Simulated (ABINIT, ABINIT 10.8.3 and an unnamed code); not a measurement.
# MgB2C2 (Pnnm): one GW calculation in two programs

Aim: repeat a many-body step on MgB2C2 (Pnnm) in a second program.

Program: ABINIT 10.8.3 and the unnamed code. Level of theory: PBEsol and many-body steps on it, plane waves. Results are calculated unless marked as measured.

**1. Set-up**

Symmetry: Pnnm, No. 58, orthorhombic system. Conventional cell: a = 4.615 Å, b = 7.179 Å, c = 2.765 Å, α = 90.00°, β = 90.00°, γ = 90.00°. Nearest to Mg lie 6 C at 2.32 to 2.40 Å and 6 B at 2.42 to 2.44 Å. Nearest to B lie 3 C at 1.57 to 1.59 Å and 3 Mg at 2.42 to 2.44 Å. Nearest to C lie 3 B at 1.57 to 1.59 Å and 3 Mg at 2.32 to 2.40 Å. Farther neighbours are not listed.

The cell and positions are those that the Materials Project relaxed with its own functionals (PBE, PBE+U or r2SCAN), kept fixed.

**2. Empty states on the mesh, 4×2×4 mesh, 254 bands**

This step: ABINIT 10.8.3; DFT, PBEsol, plane waves, norm-conserving pseudopotentials.

The sums over transitions need many empty states on a uniform mesh; this step solves for them.

The input, run.abi:

```
acell 3*1.0 Angstrom
rprim 
  4.614773700000 0.000000000000 0.000000000000
  0.000000000000 7.178871410000 0.000000000000
  0.000000000000 0.000000000000 2.765296290000
ntypat 3
znucl 12 5 6
natom 10
typat 1 1 2 2 2 2 3 3 3 3
xred 
  0.500000000000 0.500000000000 0.500000000000
  0.000000000000 0.000000000000 0.000000000000
  0.883450940000 0.729625690000 0.500000000000
  0.116549060000 0.270374310000 0.500000000000
  0.616549060000 0.229625690000 0.000000000000
  0.383450940000 0.770374310000 0.000000000000
  0.785476000000 0.220340420000 0.500000000000
  0.214524000000 0.779659580000 0.500000000000
  0.714524000000 0.720340420000 0.000000000000
  0.285476000000 0.279659580000 0.000000000000
pp_dirpath "pseudos"
pseudos "Mg.upf, B.upf, C.upf"
ecut 38
ngkpt 4 2 4
nshiftk 1
shiftk 0 0 0
kptopt 1
chksymbreak 0
iscf -2
irdden 1
istwfk *1
nband 254
nbdbuf 22
tolwfr 1e-09
nstep 60
prtvol 0
indata_prefix "in"
outdata_prefix "out"
tmpdata_prefix "tmp"
```

Started as:

```console
$ OMP_NUM_THREADS=1 mpirun -n 8 abinit run.abi > log
```

Numbers of over 12 decimals in the logs are rounded to 6 here.

What it wrote:

```text
.Version 10.8.3 of ABINIT. v10.8.2 released Aug 2026.

 Symmetries : space group Pn n m (# 58); Bravais oP (primitive ortho.)
[... echo of the input left out ...]
== DATASET  1 ==================================================================
-   mpi_nproc: 8, omp_nthreads: 1 (-1 if OMP is not activated)

--- !DatasetInfo
iteration_state: {dtset: 1, }
dimensions: {natom: 10, nkpt: 18, mband: 254, nsppol: 1, nspinor: 1, nspden: 1, mpw: 6956, }
cutoff_energies: {ecut:  38.0, pawecutdg:  -1.0, }
[...]
3.48027    3.49232    3.49782    3.50023    3.52705    3.53690    3.55015    3.56277
   3.57247    3.57726    3.57823    3.58772    3.59480    3.61828    3.62294    3.62499
   3.63604    3.64560    3.66024    3.66657    3.69588    3.71016
 prteigrs : prtvol=0 or 1, do not print more k-points.

== END DATASET(S) ==============================================================
================================================================================

 -outvars: echo values of variables after computation  --------
            nband         254
             nkpt          18
          spgroup          58
 [... the other variables as echoed above ...]

 Calculation completed.
```

It took 4.2 min on 8 MPI ranks of Arm Neoverse V2, shared host; peak memory 1.2 GiB; 33 min of CPU time.

This step gave:

```yaml
gap: 1.234 eV
k_of_the_valence_top: 0, 0, 0
k_of_the_conduction_bottom: 0, 0, 0.25
least_direct_gap: 1.745 eV
k_points_computed: 18
lowest_point_of_the_top_converged_band_above_the_valence_top: 87.7420 eV
```

On this mesh the gap is 1.234 eV.

The density comes from a self-consistent run that is not shown.

**3. Screening, 4×2×4 mesh, 108 bands, screening to 141.5 eV**

The RPA dielectric matrix is built and inverted for each q.

This step: RPA screening on PBEsol, plane waves, norm-conserving pseudopotentials.

run.abi, as its differences from that of step 2:

```diff
@@ -28,10 +28,11 @@
 chksymbreak 0
-iscf -2
-irdden 1
 istwfk *1
-nband 254
-nbdbuf 22
-tolwfr 1e-09
-nstep 60
-prtvol 0
+occopt 1
+irdwfk 1
+optdriver 3
+nband 108
+ecuteps 5.2
+inclvkb 2
+awtr 1
+symchi 1
 indata_prefix "in"
```

What it wrote:

```text
.Version 10.8.3 of ABINIT. v10.8.2 released Aug 2026.

 Symmetries : space group Pn n m (# 58); Bravais oP (primitive ortho.)
[... echo of the input left out ...]
== DATASET  1 ==================================================================
-   mpi_nproc: 8, omp_nthreads: 1 (-1 if OMP is not activated)

--- !DatasetInfo
iteration_state: {dtset: 1, }
dimensions: {natom: 10, nkpt: 18, mband: 108, nsppol: 1, nspinor: 1, nspden: 1, mpw: 6956, }
cutoff_energies: {ecut:  38.0, pawecutdg:  -1.0, }
electrons: {nelect:   4.80000000E+01, charge:   0.00000000E+00, occopt:   1.00000000E+00, tsmear:   1.00000000E-02, }

 SCREENING: Calculation of the susceptibility and dielectric matrices

 Based on a program developped by R.W. Godby, V. Olevano, G. Onida, and L. Reining.
 Incorporated in ABINIT by V. Olevano, G.-M. Rignanese, and M. Torrent.
.Using double precision arithmetic ; gwpc =  8

[... cell and pseudopotentials left out ...]
--------------------------------------------------------------------------------

 ==== K-mesh for the wavefunctions ====
 Number of points in the irreducible wedge :    18
[... list of points left out ...]
 Together with  8 symmetry operations and time-reversal symmetry
 yields    32 points in the full Brillouin Zone.

 ==== Q-mesh for the screening function ====
 Number of points in the irreducible wedge :    18
[... list of points left out ...]
 Together with  8 symmetry operations and time-reversal symmetry
 yields    32 points in the full Brillouin Zone.

 setmesh: FFT mesh size selected  =    36x   54x   20
          total number of points  =        38880

 vcoul_init : cutoff-mode = AUXILIARY_FUNCTION
 q-points for optical limit:   1
     1)      0.000010    0.000020    0.000030

- screening: taking advantage of time-reversal symmetry
- Maximum band index for partially occupied states nbvw = 24
- Remaining bands to be divided among processors   nbcw = 84
- Number of bands treated by each node ~10

 Number of electrons calculated from density =   48.0000; Expected =   48.0000
 average of density, n =  0.077642
 r_s =    1.4541
 omega_plasma =   26.8784 [eV]

 calculating chi0 at frequencies [eV] :
  1    0.000000E+00    0.000000E+00
  2    0.000000E+00    2.687842E+01

--------------------------------------------------------------------------------
  q-point number  1        q = ( 0.000000, 0.000000, 0.000000) [r.l.u.]
--------------------------------------------------------------------------------
[... chi0 elements left out ...]
 For q-point:  0.000010 0.000020 0.000030
  dielectric constant =   8.4023
  dielectric constant without local fields =   8.9650

  Average fulfillment of the sum rule on Im[epsilon] for q-point    1 :     52.89  [%]
[... wings left out ...]
  q-point number  2        q = ( 0.250000, 0.000000, 0.000000) [r.l.u.]
--------------------------------------------------------------------------------
[... chi0 elements left out ...]
  Average fulfillment of the sum rule on Im[epsilon] for q-point    2 :     62.65  [%]

 [... 16 further q-points ...]
```

Wall time 95 s (8 MPI ranks); peak memory 4.3 GiB; 13 min of CPU time.

This step gave:

| Property | Result |
| --- | --- |
| ε∞ with local fields, on this mesh, along the program's q direction | 8.402 |
| the same without local fields | 8.965 |
| plasma frequency | 26.88 eV |
| plane waves in the screening matrix | 353 |

Local fields lower ε∞ by 6 %. On a Γ-centred mesh this coarse the value itself is usually too large, while a short band sum pulls it down.

**4. ABINIT, norm-conserving, Godby-Needs plasmon pole**

The self-energy is evaluated for the states that the input lists, and the levels follow from it, in one-shot runs by the linearised quasiparticle equation.

This step: G0W0 on PBEsol, plane waves, norm-conserving pseudopotentials.

run.abi, as its differences from that of step 3:

```diff
@@ -31,8 +31,17 @@
 irdwfk 1
-optdriver 3
+optdriver 4
 nband 108
+gwcalctyp 0
+ecutsigx 38
+symsigma 1
+nkptgw 2
+kptgw 
+  0.0000000000 0.0000000000 0.0000000000
+  0.0000000000 0.0000000000 0.2500000000
+bdgw 
+  23 26
+  23 26
 ecuteps 5.2
-inclvkb 2
-awtr 1
-symchi 1
+irdscr 1
+ppmodel 1
 indata_prefix "in"
```

What it wrote:

```text
.Version 10.8.3 of ABINIT. v10.8.2 released Aug 2026.

 Symmetries : space group Pn n m (# 58); Bravais oP (primitive ortho.)
[... echo of the input left out ...]
== DATASET  1 ==================================================================
-   mpi_nproc: 8, omp_nthreads: 1 (-1 if OMP is not activated)

--- !DatasetInfo
iteration_state: {dtset: 1, }
dimensions: {natom: 10, nkpt: 18, mband: 108, nsppol: 1, nspinor: 1, nspden: 1, mpw: 6956, }
cutoff_energies: {ecut:  38.0, pawecutdg:  -1.0, }
electrons: {nelect:   4.80000000E+01, charge:   0.00000000E+00, occopt:   1.00000000E+00, tsmear:   1.00000000E-02, }

 SIGMA: Calculation of the GW corrections

 Based on a program developped by R.W. Godby, V. Olevano, G. Onida, and L. Reining.
 Incorporated in ABINIT by V. Olevano, G.-M. Rignanese, and M. Torrent.
.Using double precision arithmetic ; gwpc =  8

[... cell and pseudopotentials left out ...]
--------------------------------------------------------------------------------

 ==== K-mesh for the wavefunctions ====
 Number of points in the irreducible wedge :    18
[... list of points left out ...]
 Together with  8 symmetry operations and time-reversal symmetry
 yields    32 points in the full Brillouin Zone.

 ==== Q-mesh for screening function ====
 Number of points in the irreducible wedge :    18
[... list of points left out ...]
 Together with  8 symmetry operations and time-reversal symmetry
 yields    32 points in the full Brillouin Zone.

 vcoul_init : cutoff-mode = AUXILIARY_FUNCTION
 q-points for optical limit:   1
     1)      0.000010    0.000020    0.000030
 setmesh: FFT mesh size selected  =    54x   80x   30
          total number of points  =       129600

 Number of electrons calculated from density =   48.0000; Expected =   48.0000
 average of density, n =  0.077642
 r_s =    1.4541
 omega_plasma =   26.8784 [eV]

 === KS Band Gaps ===
  >>>> For spin  1
   Minimum direct gap =   1.7446 [eV], located at k-point      :   0.0000  0.0000  0.0000
   Fundamental gap    =   1.2341 [eV], Top of valence bands at :   0.0000  0.0000  0.0000
                                       Bottom of conduction at :   0.0000  0.0000  0.2500
 SIGMA fundamental parameters:
 PLASMON POLE MODEL  1
 number of plane-waves for SigmaX                 6911
 number of plane-waves for SigmaC and W            353
 number of plane-waves for wavefunctions          6911
 number of bands                                   108
 number of independent spin polarizations            1
 number of spinorial components                      1
 number of k-points in IBZ                          18
 number of q-points in IBZ                          18
 number of symmetry operations                       8
 number of k-points in BZ                           32
 number of q-points in BZ                           32
 number of frequencies for dSigma/dE                 9
 frequency step for dSigma/dE [eV]                0.25
 number of omega for Sigma on real axis              0
 max omega for Sigma on real axis  [eV]           0.00
 zcut for avoiding poles [eV]                     0.10

 EPSILON^-1 parameters (SCR file):
 dimension of the eps^-1 matrix on file            353
 dimension of the eps^-1 matrix used               353
 number of plane-waves for wavefunctions          6911
 number of bands                                   108
 number of q-points in IBZ                          18
 number of frequencies                               2
 number of real frequencies                          1
 number of imag frequencies                          1

 matrix elements of self-energy operator (all in [eV])

 Perturbative Calculation

--- !SelfEnergy_ee
iteration_state: {dtset: 1, }
kpoint     : [   0.000,    0.000,    0.000, ]
spin       : 1
KS_gap     :    1.745
QP_gap     :    2.342
Delta_QP_KS:    0.597
data: !SigmaeeData |
     Band     E0 <VxcDFT>   SigX SigC(E0)      Z dSigC/dE  Sig(E)    E-E0       E
       23   5.751 -15.502 -18.586   3.108   0.793  -0.261 -15.483   0.019   5.771
       24   5.991 -15.191 -17.607   2.573   0.795  -0.258 -15.066   0.125   6.116
       25   7.736 -12.767  -9.394  -2.472   0.801  -0.248 -12.045   0.722   8.458
       26   8.420 -10.419  -6.064  -3.672   0.817  -0.224  -9.861   0.558   8.978

--- !SelfEnergy_ee
iteration_state: {dtset: 1, }
kpoint     : [   0.000,    0.000,    0.250, ]
spin       : 1
KS_gap     :    2.156
QP_gap     :    2.738
Delta_QP_KS:    0.583
data: !SigmaeeData |
     Band     E0 <VxcDFT>   SigX SigC(E0)      Z dSigC/dE  Sig(E)    E-E0       E
       23   4.624 -13.522 -15.506   2.069   0.793  -0.261 -13.455   0.068   4.691
       24   5.070 -13.314 -14.947   1.748   0.793  -0.261 -13.222   0.091   5.161
       25   7.225 -11.062  -6.982  -3.243   0.807  -0.240 -10.387   0.674   7.899
       26   9.075 -12.182  -7.240  -3.855   0.795  -0.258 -11.317   0.864   9.940

== END DATASET(S) ==============================================================
================================================================================

 -outvars: echo values of variables after computation  --------
           etotal      0.0000000000E+00
            nband         108
             nkpt          18
          spgroup          58
 [... the other variables as echoed above ...]

 Calculation completed.
```

Run time: 18 s. Hardware: 8 MPI ranks; peak memory 3.1 GiB.

This step gave:

| Quantity | Value |
| --- | --- |
| G0W0 gap on the points computed | 1.783 eV |
| starting gap on the mesh | 1.234 eV |
| k of the valence top | 0, 0, 0 |
| k of the conduction bottom | 0, 0, 0.25 |
| Z at the valence top | 0.795 |
| Z at the conduction bottom | 0.807 |
| least direct G0W0 gap on the computed points | 2.342 eV |

The gap on the mesh goes from 1.23 eV to 1.78 eV, a correction of +0.55 eV.

**5. Screening, 4×2×4 mesh, 108 bands, screening to 141.5 eV**

This step: RPA screening on PBEsol, plane waves, norm-conserving pseudopotentials.

run.abi, as its differences from that of step 4:

```diff
@@ -31,17 +31,14 @@
 irdwfk 1
-optdriver 4
+optdriver 3
 nband 108
-gwcalctyp 0
-ecutsigx 38
-symsigma 1
-nkptgw 2
-kptgw 
-  0.0000000000 0.0000000000 0.0000000000
-  0.0000000000 0.0000000000 0.2500000000
-bdgw 
-  23 26
-  23 26
 ecuteps 5.2
-irdscr 1
-ppmodel 1
+inclvkb 2
+awtr 1
+symchi 1
+gwcalctyp 2
+nfreqre 16
+freqremax 40 eV
+nfreqim 8
+spmeth 1
+nomegasf 120
 indata_prefix "in"
```

What it wrote:

```text
.Version 10.8.3 of ABINIT. v10.8.2 released Aug 2026.

 Symmetries : space group Pn n m (# 58); Bravais oP (primitive ortho.)
[... echo of the input left out ...]
== DATASET  1 ==================================================================
-   mpi_nproc: 8, omp_nthreads: 1 (-1 if OMP is not activated)

--- !DatasetInfo
iteration_state: {dtset: 1, }
dimensions: {natom: 10, nkpt: 18, mband: 108, nsppol: 1, nspinor: 1, nspden: 1, mpw: 6956, }
cutoff_energies: {ecut:  38.0, pawecutdg:  -1.0, }
electrons: {nelect:   4.80000000E+01, charge:   0.00000000E+00, occopt:   1.00000000E+00, tsmear:   1.00000000E-02, }

 SCREENING: Calculation of the susceptibility and dielectric matrices

 Based on a program developped by R.W. Godby, V. Olevano, G. Onida, and L. Reining.
 Incorporated in ABINIT by V. Olevano, G.-M. Rignanese, and M. Torrent.
.Using double precision arithmetic ; gwpc =  8

[... cell and pseudopotentials left out ...]
--------------------------------------------------------------------------------

 ==== K-mesh for the wavefunctions ====
 Number of points in the irreducible wedge :    18
[... list of points left out ...]
 Together with  8 symmetry operations and time-reversal symmetry
 yields    32 points in the full Brillouin Zone.

 ==== Q-mesh for the screening function ====
 Number of points in the irreducible wedge :    18
[... list of points left out ...]
 Together with  8 symmetry operations and time-reversal symmetry
 yields    32 points in the full Brillouin Zone.

 setmesh: FFT mesh size selected  =    36x   54x   20
          total number of points  =        38880

 vcoul_init : cutoff-mode = AUXILIARY_FUNCTION
 q-points for optical limit:   1
     1)      0.000010    0.000020    0.000030

- screening: taking advantage of time-reversal symmetry
- Maximum band index for partially occupied states nbvw = 24
- Remaining bands to be divided among processors   nbcw = 84
- Number of bands treated by each node ~10

 Number of electrons calculated from density =   48.0000; Expected =   48.0000
 average of density, n =  0.077642
 r_s =    1.4541
 omega_plasma =   26.8784 [eV]

 calculating chi0 at frequencies [eV] :
  1    0.000000E+00    0.000000E+00
  2    2.666667E+00    0.000000E+00
  3    5.333333E+00    0.000000E+00
[...]
23    0.000000E+00    6.845467E+01
 24    0.000000E+00    9.638491E+01

--------------------------------------------------------------------------------
  q-point number  1        q = ( 0.000000, 0.000000, 0.000000) [r.l.u.]
--------------------------------------------------------------------------------
[... chi0 elements left out ...]
  [... further frequencies ...]

 No. of calculated frequencies >  15, stop printing
 For q-point:  0.000010 0.000020 0.000030
  dielectric constant =   8.5846
  dielectric constant without local fields =   9.1641

  Average fulfillment of the sum rule on Im[epsilon] for q-point    1 :     52.90  [%]
[... wings left out ...]
  q-point number  2        q = ( 0.250000, 0.000000, 0.000000) [r.l.u.]
--------------------------------------------------------------------------------
[... chi0 elements left out ...]
  [... further frequencies ...]

 No. of calculated frequencies >  15, stop printing
  Average fulfillment of the sum rule on Im[epsilon] for q-point    2 :     62.66  [%]

 [... 16 further q-points ...]
```

Run time: 2.5 min. Hardware: 8 MPI ranks; peak memory 5.9 GiB; 20 min of CPU time.

This step gave:

```
ε∞ with local fields, on this mesh, along the program's q direction : 8.585
the same without local fields                                       : 9.164
plasma frequency                                                    : 26.88 eV
plane waves in the screening matrix                                 : 353
```

(Continued in part 2 of 2.)

[Paths, hosts, dates, memory and timing lines, banners, echoed tables and standing remarks are left out of the program output.]

[Logs are printed without paths, hosts, clocks, repeated set-up lines and the standing remarks that a program may print on its own settings, such as how far it seeks lower states.]

[Runs of the session that timed out or met a known fault of the program may be left out.]

[Hosts, paths, dates, database ids (printed as entryN), source tags and the programs' standing remarks are cut or masked in the printed files.]

[G0W0 gaps are taken among the corrected bands and points alone; a level outside them can change the order at an edge.]

[Where the unnamed code stands beside ABINIT at settings called matched, ABINIT's density can come from a denser mesh and the files from another edition; pairs whose starting gaps differed by over 0.03 eV were left out, so agreement reads better than it is.]
